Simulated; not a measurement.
## Computing U for Ce in CeAl4Ge2Au

Aim: a Hubbard U for Ce in CeAl4Ge2Au from linear response.

Method: functionals named at each step; plane waves, U on orthogonalised atomic orbitals unless named otherwise, collinear spin, no spin–orbit coupling.

In doubt: a part-filled 4f shell, where there is one, can sit in one of many states, so energies may not be the lowest and differences between runs may mislead.

**1. The starting structure**

It takes space group R-3m (No. 166, trigonal). The conventional cell has a = 4.264 Å, b = 4.264 Å, c = 31.470 Å, α = 90.00°, β = 90.00°, γ = 120.00°. Nearest to Ce lie 6 Ge at 3.05 Å. Al has 3 Ge at 2.60 Å and 1 Au at 2.63 Å nearest. Al has 3 Au at 2.59 Å and 1 Ge at 2.64 Å nearest. Nearest to Ge lie 4 Al at 2.60 to 2.64 Å and 3 Ce at 3.05 Å. Nearest to Au lie 8 Al at 2.59 to 2.63 Å. Farther neighbours are not listed.

The cell comes from a database of computed structures, and need not be the one that the compound takes in experiment.

Open 4f shells have many stationary orbital fillings and no spin–orbit coupling acts here, so energy differences of a few meV can stem from the filling and not from the order.

**2. The reference order**

The response depends on the magnetic state, so a state is chosen first, with a typed U.

One start converged, under PBE with U = 6.12 eV on Ce f, ortho-atomic projectors.

File input.yaml:

```yaml
crystal:
  lattice:
    - [2.132214055, 1.231034359, 10.489860189]
    - [-2.132214055, 1.231034359, 10.489860189]
    - [0.0, -2.462068717, 10.489860189]
  atoms:
    - { symbol: Ce, position: [0.5, 0.5, 0.5], spin: 1.0 }
    - { symbol: Al, position: [0.083454, 0.083454, 0.083454] }
    - { symbol: Al, position: [0.307634, 0.307634, 0.307634] }
    - { symbol: Al, position: [0.916546, 0.916546, 0.916546] }
    - { symbol: Al, position: [0.692366, 0.692366, 0.692366] }
    - { symbol: Ge, position: [0.223672, 0.223672, 0.223672] }
    - { symbol: Ge, position: [0.776328, 0.776328, 0.776328] }
    - { symbol: Au, position: [0.0, 0.0, 0.0] }
magnetization:
  spin_polarized: true
kpoints:
  mp_grid: { grid: [8, 8, 8] }
hamiltonian:
  xc: pbe
  hubbard:
    sites: [{ species: Ce, l: f, u_eff: 6.12 }]
    projectors: ortho-atomic
scf:
  occupations: { method: fermi_dirac, width: 0.1 }
output:
  eigenvalues: true
```

Command:

```console
$ dft run input.yaml --threads 4 --pin off --max-ram 14336MiB --backend cpu --events-out ev --progress --plain --runs-dir out
```

Numbers of over 12 decimals in the logs are rounded to 6 here.

Output:

```text
basis.fft_grid_basis auto: the FFT boxes are laid along the combinations [[1, 0, -1], [0, 1, -1], [0, 0, 1]] of the cell's own vectors, 4.264, 4.264 and 10.775 Å long. The dense box has 30×30×75 points. Along the cell's own vectors, as sized, it would have 75×75×75, 6.25 times as many. Of the 12 symmetry operations that the crystal satisfies within crystal.symmetry.tolerance (time reversal apart; of a slab, those tha [...]
band count auto-derived: 46 (N_el = 71.0; filled up to band 36; 44 by the electrons, moments and atoms)
Engine: dft, aarch64-unknown-linux-gnu
Pseudopotentials: kind: paw
Pseudopotential: Ce, paw, valence charge 12, recommended cutoff 420 eV (normal), Ce.paw
Pseudopotential: Al, paw, valence charge 3, recommended cutoff 420 eV (normal), Al.paw
Pseudopotential: Ge, paw, valence charge 14, recommended cutoff 420 eV (normal), Ge.paw
Pseudopotential: Au, paw, valence charge 19, recommended cutoff 420 eV (normal), Au.paw
Functional definition: PBE
  parameter kappa = 0.804
  parameter beta = 0.066725
  exchange = pbe_x(kappa = kappa, mu = beta*pi^2/3)
  correlation = pbe_c(beta = beta)
Crystal: 8 atoms, lattice volume = 165.205 Å³
Basis set: ecut = 420 eV, 3209 PW (Γ), FFT grids on a1−a3, a2−a3, a3
Bands: 55, of which v1, the nominal top of the filled ones, is band 36 counted from 1 (35 counted from 0)
Symmetry: 12 space group operations
Space group: R-3m (ITA 166), of the structure as read, at distance tolerance 5.5e-5 Å
Magnetic group: BNS 166.97 (UNI 1327), of the structure as read, at distance tolerance 5.5e-5 Å
k-points: 65 of 512
[...]
Spin contamination: 0.0914 ħ² per cell (⟨S²⟩ above its minimum at these occupations)
Per-site moments (μB) at R_I (Å): [(0.992497, 1.256601), (-0.00182828, 1.071069), (-0.000505423, 1.068992), (-0.00182828, 1.071069), (-0.000505423, 1.068992), (-0.00426468, 1.071069), (-0.00426468, 1.071069), (-0.00117909, 1.068992)]
Free energy (F): -30467.746937 eV
Harris-Foulkes:  -30467.746937 eV  (|F-HF|=9.45e-9)
Internal energy: -30467.678204 eV  (E = F + TS)
E sigma→0 (E₀):  -30467.712571 eV
Entropy (-TS):   -0.068733 eV (-8.592 meV/atom)
Fermi energy:    10.431242 eV
--- Per-component energies (eV) ---
  E_band       = -666.483231
  E_kinetic    = 1286.728943
  E_local      = -8689.651546  (includes V_loc(G=0)·N_el)
  E_nonlocal   = 906.265941
  E_hartree    = 3782.560274
  E_xc         = -762.802419
  E_vxc        = -770.340460  (∫ρ·V_xc dr)
  E_hubbard    = 0.222709  (on-site DFT+U / exact-exchange correction)
  E_vhub       = -2.788645  (the Hubbard potential's part of the band-sum identity)
  E_paw        = -21091.568819  (= ΣΔE_a)
  E_vpaw       = -961.827964  (= ΣTr[D̂ρ^β])
  E_aug_tail   = 0.002024  (compensation charges beyond the density's cutoff)
  E_ewald      = -5899.435311
  E_smearing   = -0.068733  (= −TS)
  E_closure    = 0.000000  (closes the sum)
  Σ components = -30467.746937   (vs F -30467.746937, Δ=0.00e0)
--- Band table (eV; the first three rows and the last of 300) ---
  k-point 0 ↑: bands = [... 32 lower, 9.4387, 10.3380, 10.6046, 11.1300, 11.1317, 11.1694, 11.6762, 11.7341, ... 15 higher]
  k-point 1 ↑: bands = [... 32 lower, 9.0432, 9.9828, 10.6721, 10.8662, 11.0529, 11.2901, 11.5314, 11.8753, ... 15 higher]
  k-point 2 ↑: bands = [... 32 lower, 8.4698, 8.6913, 9.7801, 10.2303, 10.3796, 11.2524, 11.9524, 12.3064, ... 15 higher]
  k-point 149 ↓: bands = [... 32 lower, 9.5522, 10.4933, 10.5687, 10.9246, 10.9629, 11.4610, 11.5650, 13.0868, ... 15 higher]
Occupation matrices written to <dir>
[key lines of the parts left out:]
SCF converged after 18 iterations (10 of them in the search for the orbital order of the open f shells)
Magnetization: 1.0327 μB (36.0163 up, 34.9837 down)
```

It took 1.9 min on 4 threads of Arm Neoverse V2, shared host; peak memory 2.1 GiB.

The column dr2 measures how far the density is from self-consistency, as an energy; F and HF (Harris–Foulkes) agree once it is small.

Spin moment in the sphere by atom:

| atom | spin moment in the sphere (μB) |
| --- | --- |
| Ce1 | 0.992 |
| Al2 | -0.002 |
| Al3 | -0.001 |
| Al4 | -0.002 |
| Al5 | -0.001 |
| Ge6 | -0.004 |
| Ge7 | -0.004 |
| Au8 | -0.001 |

**3. PBE**

A run without U, to see what the plain functional makes of this start.

input.yaml: that of step 2 with these lines changed.

```diff
@@ -6,3 +6,3 @@
   atoms:
-    - { symbol: Ce, position: [0.5, 0.5, 0.5], spin: 1.0 }
+    - { symbol: Ce, position: [0.5, 0.5, 0.5], spin: 1.1 }
     - { symbol: Al, position: [0.083454, 0.083454, 0.083454] }
@@ -17,8 +17,5 @@
 kpoints:
-  mp_grid: { grid: [8, 8, 8] }
+  mp_grid: { grid: [9, 9, 9] }
 hamiltonian:
   xc: pbe
-  hubbard:
-    sites: [{ species: Ce, l: f, u_eff: 6.12 }]
-    projectors: ortho-atomic
 scf:
```

Output:

```text
[...]
Crystal: 8 atoms, lattice volume = 165.205 Å³
Basis set: ecut = 420 eV, 3209 PW (Γ), FFT grids on a1−a3, a2−a3, a3
Bands: 46, of which v1, the nominal top of the filled ones, is band 36 counted from 1 (35 counted from 0)
Symmetry: 12 space group operations
[...]
k-points: 85 of 729
[...]
Starting moments: Σ|m| = 1.1 μB on 1 of 8 sites
[...]
SCF iter   1: F=—  HF=-30508.014837 eV  |F-HF|=—  |Δ(HF+E_count)|=         —  Δρ=1.55e-1 (↑1.53e-1 ↓1.55e-1)  dr2=9.37e2  dr2_m=4.46e-1  M=0.338 μB ∫|m|=0.364 μB  β_m=0.30  ethr=3.10e-3  ⟨swp⟩=6.9  Hψ=29859  notcnv=0
[...]
SCF iter  15: F=-30468.440314 eV  HF=-30468.440314 eV  |F-HF|=5.28e-10  |Δ(HF+E_count)|=  1.93e-10  Δρ=4.36e-7 (↑4.36e-7 ↓3.17e-7)  dr2=1.22e-9  dr2_m=3.03e-11  M=0.990 μB ∫|m|=1.036 μB  ethr=3.32e-11  ⟨swp⟩=7.6  Hψ=32831  notcnv=0
SCF 1 converged in 15 iterations: F = -30468.440314 eV  dr2 = 1.22e-9
[...]
SCF converged after 15 iterations
Magnetization: 0.9903 μB (35.9952 up, 35.0048 down)
Absolute magnetization: 1.0364 μB (∫|ρ↑−ρ↓|, with the PAW one-centre terms)
[...]
Per-site moments (μB) at R_I (Å): [(0.842898, 1.256601), (-0.000447279, 1.071069), (0.00191565, 1.068992), (-0.000447279, 1.071069), (0.00191565, 1.068992), (-0.0011236, 1.071069), (-0.0011236, 1.071069), (0.000316663, 1.068992)]
Free energy (F): -30468.440314 eV
[...]
Internal energy: -30468.198224 eV  (E = F + TS)
E sigma→0 (E₀):  -30468.319269 eV
Entropy (-TS):   -0.242091 eV (-30.261 meV/atom)
Fermi energy:    10.361663 eV
[...]
--- Band table (eV; the first three rows and the last of 170) ---
  k-point 0 ↑: bands = [... 32 lower, 9.7730, 10.4655, 10.5526, 10.5526, 10.6024, 10.8446, 10.8582, 10.8582, ... 6 higher]
  k-point 1 ↑: bands = [... 32 lower, 9.9432, 10.2243, 10.3630, 10.5046, 10.6372, 10.7466, 10.7714, 10.8366, ... 6 higher]
  k-point 2 ↑: bands = [... 32 lower, 8.6941, 9.7866, 10.2577, 10.2835, 10.5006, 10.6404, 10.6610, 10.7949, ... 6 higher]
  k-point 84 ↓: bands = [... 32 lower, 9.0593, 10.3258, 10.5511, 10.8611, 10.9824, 11.1190, 11.1852, 11.2600, ... 6 higher]
```

It took 39 s on 4 threads; peak memory 1.2 GiB; 2.5 min of CPU time.

Numbers from this step:

| Quantity | Value |
| --- | --- |
| magnetization | 0.99 μB |
| final state | ferromagnetic |
| largest moment | 0.843 μB |

**4. A changed input**

The input is changed on purpose, to see how the run answers a poor choice.

input.yaml: that of step 3 with these lines changed.

```diff
@@ -6,3 +6,3 @@
   atoms:
-    - { symbol: Ce, position: [0.5, 0.5, 0.5], spin: 1.1 }
+    - { symbol: Ce, position: [0.5, 0.5, 0.5], spin: 2.0 }
     - { symbol: Al, position: [0.083454, 0.083454, 0.083454] }
@@ -14,4 +14,2 @@
     - { symbol: Au, position: [0.0, 0.0, 0.0] }
-magnetization:
-  spin_polarized: true
 kpoints:
@@ -22,2 +20,3 @@
   occupations: { method: fermi_dirac, width: 0.1 }
+  max_iter: 60
 output:
```

Output:

```text
Error: inconsistent input (magnetization.spin_polarized): false but per-atom `spin:`, `per_species`, `initial_magnetization`, `magnetic_field`, or `spin_locking` is set
```

Run time: 0.02 s. Hardware: 4 threads; peak memory 0.03 GiB.

The input was rejected at the start.

The program's message: “Error: inconsistent input (magnetization.spin_polarized): false but per-atom `spin:`, `per_species`, `initial_magnetization`, `magnetic_field`, or `spin_locking` is set”

The change that led to it: magnetization = null and crystal.atoms[0].spin = 2.0.

**5. PBE, one cell**

The cheapest recipe shifts the site in the one cell.

input.yaml: that of step 4 with these lines changed.

```diff
@@ -6,3 +6,3 @@
   atoms:
-    - { symbol: Ce, position: [0.5, 0.5, 0.5], spin: 2.0 }
+    - { symbol: Ce, position: [0.5, 0.5, 0.5], spin: 1.1 }
     - { symbol: Al, position: [0.083454, 0.083454, 0.083454] }
@@ -14,9 +14,13 @@
     - { symbol: Au, position: [0.0, 0.0, 0.0] }
+magnetization:
+  spin_polarized: true
 kpoints:
-  mp_grid: { grid: [9, 9, 9] }
+  mp_grid: { grid: [8, 8, 8] }
 hamiltonian:
   xc: pbe
+  hubbard:
+    sites: [{ species: Ce, l: f, u_eff: linear-response }]
+    projectors: ortho-atomic
 scf:
   occupations: { method: fermi_dirac, width: 0.1 }
-  max_iter: 60
 output:
```

Output:

```text
[...]
davidson cushion auto → off  (block headroom 8 ≥ Hubbard manifold empty extent 7; pin scf.eigensolver.cushion to override)
LR-U cycle 1: input U_eff = [0.000] eV
Crystal: 8 atoms, lattice volume = 165.205 Å³
Basis set: ecut = 420 eV, 3209 PW (Γ), FFT grids on a1−a3, a2−a3, a3
Bands: 45, of which v1, the nominal top of the filled ones, is band 36 counted from 1 (35 counted from 0)
Symmetry: 12 space group operations
[...]
k-points: 65 of 512
[...]
Starting moments: Σ|m| = 1.1 μB on 1 of 8 sites
[...]
SCF iter   1: F=—  HF=-30547.399532 eV  |F-HF|=—  |Δ(HF+E_count)|=         —  Δρ=3.39e-1 (↑3.39e-1 ↓2.84e-1)  dr2=3.25e3  dr2_m=1.96e0  M=1.787 μB ∫|m|=1.863 μB  β_m=1.00  ethr=1.00e-1  ⟨swp⟩=4.0  Hψ=17405  notcnv=0
[...]
SCF iter   5: F=—  HF=-30477.356454 eV  |F-HF|=—  |Δ(HF+E_count)|=    1.56e2  Δρ=5.71e-2 (↑5.71e-2 ↓5.52e-2)  dr2=2.41e1  dr2_m=9.65e-3  M=0.033 μB ∫|m|=0.049 μB  β_m=0.30  ethr=9.74e-2  ⟨swp⟩=7.4  Hψ=18598  notcnv=0  defer=29
[...]
spin-set hold released at iteration 5 (site moments contracting): the magnetisation degrees of freedom join the quasi-Newton model from the next iteration; the mixer history was flushed
SCF iter   6: F=—  HF=-30471.201338 eV  |F-HF|=—  |Δ(HF+E_count)|=    6.16e0  Δρ=4.06e-2 (↑4.06e-2 ↓3.98e-2)  dr2=1.37e1  dr2_m=4.34e-3  M=0.038 μB ∫|m|=0.050 μB  β_m=0.61  ethr=3.39e-2  ⟨swp⟩=5.5  Hψ=13425  notcnv=0  defer=486
[...]
SCF iter  19: F=—  HF=-30468.437965 eV  |F-HF|=—  |Δ(HF+E_count)|=   3.89e-3  Δρ=4.38e-3 (↑4.38e-3 ↓2.44e-3)  dr2=1.02e-2  dr2_m=1.75e-2  M=0.929 μB ∫|m|=0.972 μB  β_m=0.46  ethr=1.74e-5  ⟨swp⟩=5.7  Hψ=25945  notcnv=0  defer=5
eigensolver tolerance schedule: the retry pair's looser diagonalisation over-reported the residual by 0.21 of it (diagonalisation noise at 0.23 of the residual, at the tolerance the schedule requests for it); recorded, not acted on — ethr = c·dr2/N_el stays at c = 1.0e-1
SCF iter  20: F=—  HF=-30468.438288 eV  |F-HF|=—  |Δ(HF+E_count)|=   3.23e-4  Δρ=3.74e-3 (↑3.74e-3 ↓2.47e-3)  dr2=3.99e-3  dr2_m=1.46e-2  M=0.934 μB ∫|m|=0.978 μB  β_m=0.11  ethr=1.43e-5  ⟨swp⟩=2.3  Hψ=11447  notcnv=0  defer=6
[...]
SCF iter  39: F=-30468.440393 eV  HF=-30468.440393 eV  |F-HF|=0.00e0  |Δ(HF+E_count)|=  3.64e-12  Δρ=5.24e-8 (↑5.24e-8 ↓7.08e-9)  dr2=7.47e-12  dr2_m=9.53e-13  M=0.974 μB ∫|m|=1.028 μB  ethr=1.92e-12 (applied; sched 1.00e-12)  ⟨swp⟩=2.0  Hψ=11297  notcnv=0
SCF 1 converged in 39 iterations: F = -30468.440393 eV  dr2 = 7.47e-12
[...]
Starting moments: Σ|m| = 1.1 μB on 1 of 8 sites; this step starts from the density that it was given
[...]
eigensolver tolerance schedule calibrated: the retry pair's looser diagonalisation under-reported the residual by θ = 0.36 (0.10/decade); ethr = c·dr2/N_el runs at the constant in force after the calibration composes with the one it found (an armed cap, an earlier calibration), c = 9.5e-2
[...]
SCF 2 converged in 12 iterations: F = -30468.425450 eV  dr2 = 1.15e-12
LR-U cycle 1: largest |computed − input| of the U and V asked for = 5.1873 eV
LR-U result after 1 cycle(s), on one cell, whose images are shifted too, at d_alpha = 0.0125 eV:
  orbit [0]: n₀ = 1.1965, χ₀ = -1.4161 eV⁻¹, χ = -0.1697 eV⁻¹, U = 5.187 eV (written back: yes)
Signs of the perturbation — each orbit's converged response is one sign's alone; on orbit [0], the minus sign is not solved: the plus sign's trace and free energy read its response alike
[...]
SCF 3 converged in 72 iterations: F = -30466.273865 eV  dr2 = 1.08e-9
Following the negative reading down, search 1: the free energy F (with its fill's electron-count term) along its direction. At the converged state itself: F - F(close) = +7.276e-12 eV
  point 1 (+, 4.0e-4 eV away): F - F(close) = -5.311e-3 eV
  point 2 (+, 1.6e-3 eV away): F - F(close) = -2.177e-2 eV
  point 3 (+, 6.4e-3 eV away): F - F(close) = -8.769e-2 eV
  point 4 (+, 2.6e-2 eV away): F - F(close) = -3.043e-1 eV
  point 5 (+, 1.0e-1 eV away): F - F(close) = -6.558e-1 eV
  point 6 (+, 4.1e-1 eV away): F - F(close) = -8.650e-1 eV
  point 7 (+, 1.6e0 eV away): F - F(close) = -8.773e-1 eV
  point 8 (+, 6.6e0 eV away): F - F(close) = -4.744e-1 eV
  point 9 (-, 1.0e-1 eV away): F - F(close) = -2.327e-1 eV
  point 10 (-, 4.1e-1 eV away): F - F(close) = +2.597e-1 eV
[...]
SCF 4 converged in 21 iterations: F = -30467.771540 eV  dr2 = 1.91e-8
The result is that of the SCF that stage 1 started: 1.5 eV lower in free energy than the state whose close was followed first; 72 iterations were spent on what was left
Symmetry: 4 space group operations
k-points: 150 of 512
[...]
this SCF's setup event announced max_iter 4: a cap that the engine derives, which gives way to 173 iterations because this look along open shells stands lower than the state that it set out from. From here on the SCF can send more iterations than it announced.
[...]
SCF 5 converged in 9 iterations: F = -30467.781711 eV  dr2 = 1.07e-8
[...]
SCF 6 converged in 2 iterations: F = -30467.781711 eV  dr2 = 5.66e-9
Symmetry: 2 space group operations
k-points: 260 of 512
[...]
an SCF along what the orbitals of the run's state read of its open shells (or to have them read: on a GPU, or by another smearing), with 10 of the crystal's symmetry operations given up (260 k-points in place of 65), reached no lower state that the run goes on to. This is no proof of a minimum
SCF converged after 2 iterations
Stability not told: the SCF's own minimisation came to no verdict on its close; the lowest value that the minimisation read is 6.6e-3 (residual 1.0e-4): no lower mode is shown, and none is ruled out
Magnetization: 1.0264 μB (36.0132 up, 34.9868 down)
Absolute magnetization: 1.0960 μB (∫|ρ↑−ρ↓|, with the PAW one-centre terms)
[...]
Per-site moments (μB) at R_I (Å): [(0.989081, 1.256601), (-0.00204801, 1.071069), (-0.000645978, 1.068992), (-0.00204801, 1.071069), (-0.000645978, 1.068992), (-0.00463153, 1.071069), (-0.00463153, 1.071069), (-0.00136311, 1.068992)]
Free energy (F): -30467.781711 eV
[...]
Internal energy: -30467.712563 eV  (E = F + TS)
E sigma→0 (E₀):  -30467.747137 eV
Entropy (-TS):   -0.069147 eV (-8.643 meV/atom)
Fermi energy:    10.426832 eV
[...]
--- Band table (eV; the first three rows and the last of 300) ---
  k-point 0 ↑: bands = [... 32 lower, 9.4899, 10.3761, 10.6074, 11.1444, 11.1497, 11.1579, 11.6836, 11.7024, ... 5 higher]
  k-point 1 ↑: bands = [... 32 lower, 9.0749, 10.0019, 10.6723, 10.8548, 11.0414, 11.3406, 11.5248, 11.8596, ... 5 higher]
  k-point 2 ↑: bands = [... 32 lower, 8.4740, 8.7385, 9.7776, 10.2261, 10.3794, 11.2416, 11.9793, 12.2102, ... 5 higher]
  k-point 149 ↓: bands = [... 32 lower, 9.5426, 10.4909, 10.5530, 10.9463, 10.9589, 11.4813, 11.5403, 12.9397, ... 5 higher]
Occupation matrices written to <dir>
```

It took 23 min on 4 threads; peak memory 8.9 GiB; 1.5 h of CPU time.

Site by site:

| site | electrons | χ₀ (1/eV) | χ (1/eV) | U (eV) |
| --- | --- | --- | --- | --- |
| Ce1 | 1.196 | -1.416 | -0.1697 | 5.19 |

For Ce1 the on-site elements alone give 1/χ₀ − 1/χ = 5.19 eV, the inverses of the full matrices 5.19 eV, and the program reports 5.19 eV. The state, moments and gap printed next belong to the closing SCF at this U.

This step gave:

* magnetization: 1.026 μB
* final state: ferromagnetic
* largest moment: 0.989 μB

U on Ce is 5.19 eV. All images of the site are shifted together here, so the value is not converged.

The run warns that the state on which the response was measured is in doubt.

(Continued in part 2 of 2.)

[Logs and program files are shortened in this print: banners, set-up blocks, solver, clock and traceback lines can be left out without a mark of their own.]

[Logs are printed without paths, hosts, clocks, repeated set-up lines and the standing remarks that a program may print on its own settings, such as how far it seeks lower states.]

[Hosts, paths, dates, database ids (printed as entryN), source tags and the programs' standing remarks are cut or masked in the printed files.]

[Where a cell is said to come from a database of computed structures, the database is the Materials Project.]
